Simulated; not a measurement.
# Preparing BaTiO3 (R3m) as a host crystal, part 2 of 3

Before any defect goes in: BaTiO3 (R3m) at rest, and how it screens a charge.

Plane-wave PAW DFT, LDA; relaxation of the host's cell and atoms; PAW set soft_1 (the session's first sound run).

So far. Step 3 (Dielectric tensors of the host): The principal values of the electronic dielectric tensor are 6.04, 6.34 and 6.34. The principal values of the static dielectric tensor are 48.10, 86.50 and 86.50.

### 4. Primitive cell on a dense mesh

A dense mesh gives the host's converged energy, against which the supercell's sampling is tested.

This step: plane-wave PAW DFT, LDA; single point of the host's primitive cell on a dense mesh; PAW set soft_1.

dense/input.yaml reads:

```yaml
crystal:
  lattice:
    - [2.7881450203, 1.6097362617, 2.2804955629]
    - [-2.7881450203, 1.6097362617, 2.2804955629]
    - [0.0, -3.2194725723, 2.2804955284]
  atoms:
    - { symbol: Ba, position: [-0.00105269, -0.00105269, -0.00105269] }
    - { symbol: Ti, position: [0.5075508332, 0.5075508332, 0.5075508332] }
    - { symbol: O, position: [0.4895768185, 0.9854492196, 0.4895768185] }
    - { symbol: O, position: [0.4895768185, 0.4895768185, 0.9854492196] }
    - { symbol: O, position: [0.9854492196, 0.4895768185, 0.4895768185] }
basis:
  ecutwfc: 420
  xc_grid: 2
hamiltonian:
  xc: lda
  pseudopotentials: { kind: paw, paw: { folder: soft_1 }, xc_functional: pbe }
kpoints:
  mp_grid: { grid: [7, 7, 7] }
scf:
  occupations: { method: fermi_dirac, width: 0.01 }
  max_iter: 80
```

Started as:

```console
$ dft run input.yaml --threads 4 --pin off --max-ram 15073MiB --backend cpu --events-out ev --progress --plain --runs-dir out
```

Numbers of over 12 decimals in the logs are rounded to 6 here.

The program printed:

```text
[...]
Crystal: 5 atoms, lattice volume = 61.412 Å³
Basis set: ecut = 420 eV, 1213 PW (Γ), exchange–correlation on 54×54×54 points (8 copies of the dense FFT grid, shifted against one another)
Bands: 25, of which v1, the nominal top of the filled ones, is band 20 counted from 1 (19 counted from 0)
Symmetry: 6 space group operations
[...]
k-points: 44 of 343 (time reversal used)
[...]
SCF iter   1: F=—  HF=-9905.107327 eV  |F-HF|=—  |Δ(HF+E_count)|=         —  Δρ=5.42e-2  dr2=1.86e0  ethr=3.10e-3  ⟨swp⟩=8.3  Hψ=5763  notcnv=0
[...]
SCF iter   7: F=-9904.640613 eV  HF=-9904.640613 eV  |F-HF|=3.81e-8  |Δ(HF+E_count)|=   2.86e-7  Δρ=1.07e-5  dr2=6.28e-8  ethr=2.50e-10  ⟨swp⟩=1.5  Hψ=3231  notcnv=0
SCF 1 converged in 7 iterations: F = -9904.640613 eV  dr2 = 6.28e-8
[...]
SCF converged after 7 iterations
Free energy (F): -9904.640613 eV
[...]
Internal energy: -9904.640613 eV  (E = F + TS)
E sigma→0 (E₀):  -9904.640613 eV
Fermi energy:    11.528534 eV
[...]
```

Elapsed: 2.1 s, on 4 threads of Arm Neoverse V1, shared host; peak memory 0.41 GiB; 7.5 s of CPU time.

### 5. Self-consistent run

This step: plane-wave PAW DFT, LDA; single point of the defect-free supercell, a test of its k-points; PAW set soft_1.

System of this step: BaTiO3 (R3m). Symmetry: R3m, No. 160, trigonal system. Conventional cell: a = 5.576 Å, b = 5.576 Å, c = 6.841 Å, α = 90.00°, β = 90.00°, γ = 120.00°. Ba has 12 O at 2.74 to 2.84 Å nearest. Ti has 6 O at 1.89 to 2.06 Å nearest. Nearest to O lie 2 Ti at 1.89 to 2.06 Å and 4 Ba at 2.74 to 2.84 Å. Farther neighbours and most contacts between anions are not listed.

pristine.sampling/input.yaml reads:

```yaml
crystal:
  lattice:
    - [5.5762900405, 3.2194725234, 4.5609911257]
    - [-5.5762900405, 3.2194725234, 4.5609911257]
    - [0.0, -6.4389451445, 4.5609910568]
  atoms:
    - { symbol: Ba, position: [-0.000526345, -0.000526345, -0.000526345] }
    - { symbol: Ti, position: [0.2537754166, 0.2537754166, 0.2537754166] }
    - { symbol: O, position: [0.2447884092, 0.4927246098, 0.2447884092] }
    - { symbol: O, position: [0.2447884092, 0.2447884092, 0.4927246098] }
    - { symbol: O, position: [0.4927246098, 0.2447884092, 0.2447884092] }
    - { symbol: Ba, position: [-0.000526345, -0.000526345, 0.499473655] }
    - { symbol: Ti, position: [0.2537754166, 0.2537754166, 0.7537754166] }
    - { symbol: O, position: [0.2447884092, 0.4927246098, 0.7447884092] }
    - { symbol: O, position: [0.2447884092, 0.2447884092, 0.9927246098] }
    - { symbol: O, position: [0.4927246098, 0.2447884092, 0.7447884092] }
    - { symbol: Ba, position: [-0.000526345, 0.499473655, -0.000526345] }
    - { symbol: Ti, position: [0.2537754166, 0.7537754166, 0.2537754166] }
    - { symbol: O, position: [0.2447884092, 0.9927246098, 0.2447884092] }
    - { symbol: O, position: [0.2447884092, 0.7447884092, 0.4927246098] }
    - { symbol: O, position: [0.4927246098, 0.7447884092, 0.2447884092] }
    - { symbol: Ba, position: [-0.000526345, 0.499473655, 0.499473655] }
    - { symbol: Ti, position: [0.2537754166, 0.7537754166, 0.7537754166] }
    - { symbol: O, position: [0.2447884092, 0.9927246098, 0.7447884092] }
    - { symbol: O, position: [0.2447884092, 0.7447884092, 0.9927246098] }
    - { symbol: O, position: [0.4927246098, 0.7447884092, 0.7447884092] }
    - { symbol: Ba, position: [0.499473655, -0.000526345, -0.000526345] }
    - { symbol: Ti, position: [0.7537754166, 0.2537754166, 0.2537754166] }
    - { symbol: O, position: [0.7447884092, 0.4927246098, 0.2447884092] }
    - { symbol: O, position: [0.7447884092, 0.2447884092, 0.4927246098] }
    - { symbol: O, position: [0.9927246098, 0.2447884092, 0.2447884092] }
    - { symbol: Ba, position: [0.499473655, -0.000526345, 0.499473655] }
    - { symbol: Ti, position: [0.7537754166, 0.2537754166, 0.7537754166] }
    - { symbol: O, position: [0.7447884092, 0.4927246098, 0.7447884092] }
    - { symbol: O, position: [0.7447884092, 0.2447884092, 0.9927246098] }
    - { symbol: O, position: [0.9927246098, 0.2447884092, 0.7447884092] }
    - { symbol: Ba, position: [0.499473655, 0.499473655, -0.000526345] }
    - { symbol: Ti, position: [0.7537754166, 0.7537754166, 0.2537754166] }
    - { symbol: O, position: [0.7447884092, 0.9927246098, 0.2447884092] }
    - { symbol: O, position: [0.7447884092, 0.7447884092, 0.4927246098] }
    - { symbol: O, position: [0.9927246098, 0.7447884092, 0.2447884092] }
    - { symbol: Ba, position: [0.499473655, 0.499473655, 0.499473655] }
    - { symbol: Ti, position: [0.7537754166, 0.7537754166, 0.7537754166] }
    - { symbol: O, position: [0.7447884092, 0.9927246098, 0.7447884092] }
    - { symbol: O, position: [0.7447884092, 0.7447884092, 0.9927246098] }
    - { symbol: O, position: [0.9927246098, 0.7447884092, 0.7447884092] }
basis:
  ecutwfc: 420
  xc_grid: 2
hamiltonian:
  xc: lda
  pseudopotentials: { kind: paw, paw: { folder: soft_1 }, xc_functional: pbe }
kpoints:
  mp_grid: { grid: [1, 1, 1], shift: [0.25, 0.25, 0.25] }
scf:
  occupations: { method: fermi_dirac, width: 0.01 }
  max_iter: 80
```

The program printed:

```text
[...]
Crystal: 40 atoms, lattice volume = 491.293 Å³
Basis set: ecut = 420 eV, 9651 PW (Γ), exchange–correlation on 108×108×108 points (8 copies of the dense FFT grid, shifted against one another)
Bands: 200, of which v1, the nominal top of the filled ones, is band 160 counted from 1 (159 counted from 0)
Symmetry: 48 space group operations
[...]
k-points: 1
[...]
SCF iter   1: F=—  HF=-79240.985187 eV  |F-HF|=—  |Δ(HF+E_count)|=         —  Δρ=5.43e-2  dr2=1.48e1  ethr=3.10e-3  ⟨swp⟩=6.0  Hψ=759  notcnv=0  defer=6
[...]
SCF iter   5: F=—  HF=-79237.269470 eV  |F-HF|=—  |Δ(HF+E_count)|=   2.39e-4  Δρ=2.75e-4  dr2=3.32e-4  ethr=3.20e-6  ⟨swp⟩=2.0  Hψ=243  notcnv=0  defer=20
automatic band count: iteration 5 solves 186 bands in place of 200: the levels show a gap, and the empty bands left out lie too high to hold charge; the band table lists the bands solved (type scf.n_extra_bands for more)
SCF iter   6: F=—  HF=-79237.270135 eV  |F-HF|=—  |Δ(HF+E_count)|=   6.66e-4  Δρ=4.94e-5  dr2=1.14e-5  ethr=1.04e-7  ⟨swp⟩=2.0  Hψ=276  notcnv=0  defer=20
SCF iter   7: F=-79237.270134 eV  HF=-79237.270134 eV  |F-HF|=1.15e-7  |Δ(HF+E_count)|=   1.28e-6  Δρ=8.28e-6  dr2=2.42e-7  ethr=1.54e-10  ⟨swp⟩=2.0  Hψ=508  notcnv=0
SCF 1 converged in 7 iterations: F = -79237.270134 eV  dr2 = 2.42e-7
[...]
SCF converged after 7 iterations
Free energy (F): -79237.270134 eV
[...]
Internal energy: -79237.270134 eV  (E = F + TS)
E sigma→0 (E₀):  -79237.270134 eV
Fermi energy:    11.718229 eV
[...]
```

Run time: 3.8 s. Hardware: 4 threads; peak memory 0.8 GiB.

This step gave:

* energy over dense mesh: -0.003631 eV/atom

### 6. Defect free supercell relaxed from its symmetric sites

This cell, the one that will hold the defects, is built from the relaxed host. Its coarser k-points can move the atoms a little, so it is relaxed from the symmetric sites, as the reference for the test of stability.

This step: plane-wave PAW DFT, LDA; relaxation of the defect-free supercell from its symmetric sites; PAW set soft_1.

pristine.symmetric/input.yaml, as its differences from pristine.sampling/input.yaml of step 5:

```diff
@@ -57 +57,12 @@
   max_iter: 80
+output:
+  forces: true
+relax:
+  f_tol: 0.01
+  max_steps: 60
+  escape_saddle: false
+checkpoint:
+  write: "../pristine.symmetric.run"
+  compress: false
+  write_wavefunctions: false
+  write_every: 100000
```

The program printed:

```text
[...]
Crystal: 40 atoms, lattice volume = 491.293 Å³
Basis set: ecut = 420 eV, 9651 PW (Γ), exchange–correlation on 108×108×108 points (8 copies of the dense FFT grid, shifted against one another)
Bands: 200, of which v1, the nominal top of the filled ones, is band 160 counted from 1 (159 counted from 0)
Symmetry: 48 space group operations
[...]
k-points: 1
[...]
SCF iter   1: F=—  HF=-79240.985188 eV  |F-HF|=—  |Δ(HF+E_count)|=         —  Δρ=5.43e-2  dr2=1.48e1  ethr=3.10e-3  ⟨swp⟩=6.0  Hψ=759  notcnv=0  defer=6
[...]
SCF iter   7: F=-79237.270134 eV  HF=-79237.270134 eV  |F-HF|=1.40e-7  |Δ(HF+E_count)|=   1.19e-6  Δρ=8.64e-6  dr2=2.68e-7  ethr=7.81e-10  ⟨swp⟩=4.0  Hψ=630  notcnv=0
SCF 1 converged in 7 iterations: F = -79237.270134 eV  dr2 = 2.68e-7
[...]
relax step   1: F+E_penalty+E_count = -79237.27013375 eV  Δ(F+E_penalty+E_count) = +0.000e0 eV  max|allowed force component| = 4.071e-2 eV/Å  Δτ_max = 0.0000 Å  (7 SCF iters, dr2 threshold 2.50e-6 eV, accepted)
[...]
relax step   2: F+E_penalty+E_count = -79237.27048977 eV  Δ(F+E_penalty+E_count) = -3.560e-4 eV  max|allowed force component| = 5.270e-2 eV/Å  Δτ_max = 0.0043 Å  (6 SCF iters, dr2 threshold 1.04e-7 eV, accepted)
relax step   3: F+E_penalty+E_count = -79237.27150178 eV  Δ(F+E_penalty+E_count) = -1.012e-3 eV  max|allowed force component| = 2.950e-2 eV/Å  Δτ_max = 0.0027 Å  (6 SCF iters, dr2 threshold 1.74e-7 eV, accepted)
relax step   4: F+E_penalty+E_count = -79237.27206916 eV  Δ(F+E_penalty+E_count) = -5.674e-4 eV  max|allowed force component| = 1.894e-2 eV/Å  Δτ_max = 0.0050 Å  (6 SCF iters, dr2 threshold 2.73e-7 eV, accepted)
relax step   5: F+E_penalty+E_count = -79237.27237121 eV  Δ(F+E_penalty+E_count) = -3.021e-4 eV  max|allowed force component| = 1.671e-3 eV/Å  Δτ_max = 0.0013 Å  (6 SCF iters, dr2 threshold 1.12e-7 eV, accepted)
[...]
SCF iter   6: F=-79237.272371 eV  HF=-79237.272371 eV  |F-HF|=1.46e-11  |Δ(HF+E_count)|=  1.46e-11  Δρ=2.70e-10  dr2=3.60e-16  ethr=1.00e-12  ⟨swp⟩=1.0  Hψ=370  notcnv=0
SCF 6 converged in 6 iterations: F = -79237.272371 eV  dr2 = 3.60e-16
relax step   6: F+E_penalty+E_count = -79237.27237121 eV  Δ(F+E_penalty+E_count) = -7.276e-11 eV  max|allowed force component| = 1.672e-3 eV/Å  Δτ_max = 0.0000 Å  (6 SCF iters, accepted)
SCF converged after 6 iterations
Free energy (F): -79237.272371 eV
[...]
Internal energy: -79237.272371 eV  (E = F + TS)
E sigma→0 (E₀):  -79237.272371 eV
Fermi energy:    11.732482 eV
[...]
--- Forces (eV/Å), atoms counted from 1 ---
  atom   1  Ba     0.00000000    -0.00000000     0.00063092
  atom   2  Ti    -0.00000000     0.00000000    -0.00105760
  atom   3  O      0.00144796    -0.00083598     0.00014222
  atom   4  O      0.00000000     0.00167196     0.00014222
  atom   5  O     -0.00144796    -0.00083598     0.00014222
  atom   6  Ba     0.00000000    -0.00000000     0.00063092
  atom   7  Ti    -0.00000000     0.00000000    -0.00105760
  atom   8  O      0.00144796    -0.00083598     0.00014222
  atom   9  O      0.00000000     0.00167196     0.00014222
  atom  10  O     -0.00144796    -0.00083598     0.00014222
  atom  11  Ba     0.00000000    -0.00000000     0.00063092
  atom  12  Ti    -0.00000000     0.00000000    -0.00105760
  atom  13  O      0.00144796    -0.00083598     0.00014222
  atom  14  O      0.00000000     0.00167196     0.00014222
  atom  15  O     -0.00144796    -0.00083598     0.00014222
  atom  16  Ba     0.00000000    -0.00000000     0.00063092
  atom  17  Ti    -0.00000000     0.00000000    -0.00105760
  atom  18  O      0.00144796    -0.00083598     0.00014222
  atom  19  O      0.00000000     0.00167196     0.00014222
  atom  20  O     -0.00144796    -0.00083598     0.00014222
  atom  21  Ba     0.00000000    -0.00000000     0.00063092
  atom  22  Ti    -0.00000000     0.00000000    -0.00105760
  atom  23  O      0.00144796    -0.00083598     0.00014222
  atom  24  O      0.00000000     0.00167196     0.00014222
  atom  25  O     -0.00144796    -0.00083598     0.00014222
  atom  26  Ba     0.00000000    -0.00000000     0.00063092
  atom  27  Ti    -0.00000000     0.00000000    -0.00105760
  atom  28  O      0.00144796    -0.00083598     0.00014222
  atom  29  O      0.00000000     0.00167196     0.00014222
  atom  30  O     -0.00144796    -0.00083598     0.00014222
  atom  31  Ba     0.00000000    -0.00000000     0.00063092
  atom  32  Ti    -0.00000000     0.00000000    -0.00105760
  atom  33  O      0.00144796    -0.00083598     0.00014222
  atom  34  O      0.00000000     0.00167196     0.00014222
  atom  35  O     -0.00144796    -0.00083598     0.00014222
  atom  36  Ba     0.00000000    -0.00000000     0.00063092
  atom  37  Ti    -0.00000000     0.00000000    -0.00105760
  atom  38  O      0.00144796    -0.00083598     0.00014222
  atom  39  O      0.00000000     0.00167196     0.00014222
  atom  40  O     -0.00144796    -0.00083598     0.00014222
  max |Σ_I F_I| component: 8.75e-9 eV/Å
--- Relaxed structure (6 steps of the walk, 6 accepted, 0 SCFs on fresh bases) ---
  F+E_penalty+E_count = -79237.27237121 eV   max|allowed force component| = 1.672e-3 eV/Å
  atoms:
    - { symbol: Ba, position: [-0.000200, -0.000200, -0.000200] }
    - { symbol: Ti, position: [0.254279, 0.254279, 0.254279] }
    - { symbol: O, position: [0.244509, 0.492454, 0.244509] }
    - { symbol: O, position: [0.244509, 0.244509, 0.492454] }
    - { symbol: O, position: [0.492454, 0.244509, 0.244509] }
    - { symbol: Ba, position: [-0.000200, -0.000200, 0.499800] }
    - { symbol: Ti, position: [0.254279, 0.254279, 0.754279] }
    - { symbol: O, position: [0.244509, 0.492454, 0.744509] }
    - { symbol: O, position: [0.244509, 0.244509, 0.992454] }
    - { symbol: O, position: [0.492454, 0.244509, 0.744509] }
    - { symbol: Ba, position: [-0.000200, 0.499800, -0.000200] }
    - { symbol: Ti, position: [0.254279, 0.754279, 0.254279] }
    - { symbol: O, position: [0.244509, 0.992454, 0.244509] }
    - { symbol: O, position: [0.244509, 0.744509, 0.492454] }
    - { symbol: O, position: [0.492454, 0.744509, 0.244509] }
    - { symbol: Ba, position: [-0.000200, 0.499800, 0.499800] }
    - { symbol: Ti, position: [0.254279, 0.754279, 0.754279] }
    - { symbol: O, position: [0.244509, 0.992454, 0.744509] }
    - { symbol: O, position: [0.244509, 0.744509, 0.992454] }
    - { symbol: O, position: [0.492454, 0.744509, 0.744509] }
    - { symbol: Ba, position: [0.499800, -0.000200, -0.000200] }
    - { symbol: Ti, position: [0.754279, 0.254279, 0.254279] }
    - { symbol: O, position: [0.744509, 0.492454, 0.244509] }
    - { symbol: O, position: [0.744509, 0.244509, 0.492454] }
    - { symbol: O, position: [0.992454, 0.244509, 0.244509] }
    - { symbol: Ba, position: [0.499800, -0.000200, 0.499800] }
    - { symbol: Ti, position: [0.754279, 0.254279, 0.754279] }
    - { symbol: O, position: [0.744509, 0.492454, 0.744509] }
    - { symbol: O, position: [0.744509, 0.244509, 0.992454] }
    - { symbol: O, position: [0.992454, 0.244509, 0.744509] }
    - { symbol: Ba, position: [0.499800, 0.499800, -0.000200] }
    - { symbol: Ti, position: [0.754279, 0.754279, 0.254279] }
    - { symbol: O, position: [0.744509, 0.992454, 0.244509] }
    - { symbol: O, position: [0.744509, 0.744509, 0.492454] }
    - { symbol: O, position: [0.992454, 0.744509, 0.244509] }
    - { symbol: Ba, position: [0.499800, 0.499800, 0.499800] }
    - { symbol: Ti, position: [0.754279, 0.754279, 0.754279] }
    - { symbol: O, position: [0.744509, 0.992454, 0.744509] }
    - { symbol: O, position: [0.744509, 0.744509, 0.992454] }
    - { symbol: O, position: [0.992454, 0.744509, 0.744509] }
```

Run time: 20 s. Hardware: 4 threads; peak memory 0.83 GiB.

Relaxation path:

| step | energy less that of the first step (eV) | largest force component (eV/Å) |
| --- | --- | --- |
| 1 | 0.0000 | 0.0407 |
| 2 | -0.0004 | 0.0527 |
| 3 | -0.0014 | 0.0295 |
| 4 | -0.0019 | 0.0189 |
| 5 | -0.0022 | 0.0017 |
| 6 | -0.0022 | 0.0017 |

Forces are held to the 48 operations that the run works with; a distortion that breaks them can't arise in this run.

The relaxed structure:

```xyz
40
Lattice="5.5763 3.2195 4.5610 -5.5763 3.2195 4.5610 0.0000 -6.4389 4.5610" Properties=species:S:1:pos:R:3 pbc="T T T"
Ba    0.0000    0.0000   -0.0027
Ti    0.0000    0.0000    3.4793
O    -1.3826    0.7983    4.4765
O     0.0000   -1.5965    4.4765
O     1.3826    0.7983    4.4765
Ba    0.0000   -3.2195    2.2778
Ti    0.0000   -3.2195    5.7598
O    -1.3826   -2.4212    6.7570
O     0.0000   -4.8160    6.7570
O     1.3826   -2.4212    6.7570
Ba   -2.7881    1.6097    2.2778
Ti   -2.7881    1.6097    5.7598
O    -4.1708    2.4080    6.7570
O    -2.7881    0.0132    6.7570
O    -1.4055    2.4080    6.7570
Ba   -2.7881   -1.6097    4.5583
Ti   -2.7881   -1.6097    8.0403
O    -4.1708   -0.8115    9.0375
O    -2.7881   -3.2062    9.0375
O    -1.4055   -0.8115    9.0375
Ba    2.7881    1.6097    2.2778
Ti    2.7881    1.6097    5.7598
O     1.4055    2.4080    6.7570
O     2.7881    0.0132    6.7570
O     4.1708    2.4080    6.7570
Ba    2.7881   -1.6097    4.5583
Ti    2.7881   -1.6097    8.0403
O     1.4055   -0.8115    9.0375
O     2.7881   -3.2062    9.0375
O     4.1708   -0.8115    9.0375
Ba    0.0000    3.2195    4.5583
Ti    0.0000    3.2195    8.0403
O    -1.3826    4.0177    9.0375
O     0.0000    1.6230    9.0375
O     1.3826    4.0177    9.0375
Ba    0.0000    0.0000    6.8387
Ti    0.0000    0.0000   10.3208
O    -1.3826    0.7983   11.3180
O     0.0000   -1.5965   11.3180
O     1.3826    0.7983   11.3180
```

(Continued in part 3 of 3.)

[Logs are printed without paths, hosts, clocks, repeated set-up lines and the standing remarks that a program may print on its own settings, such as how far it seeks lower states.]

[Hosts, paths, dates, database ids (printed as entryN), source tags and the programs' standing remarks are cut or masked in the printed files.]

[Runs of the host that timed out are not shown.]

[For some hosts the program warned that the k-mesh of the response run may be too coarse for force constants and the static dielectric constant; such warnings are not always shown.]
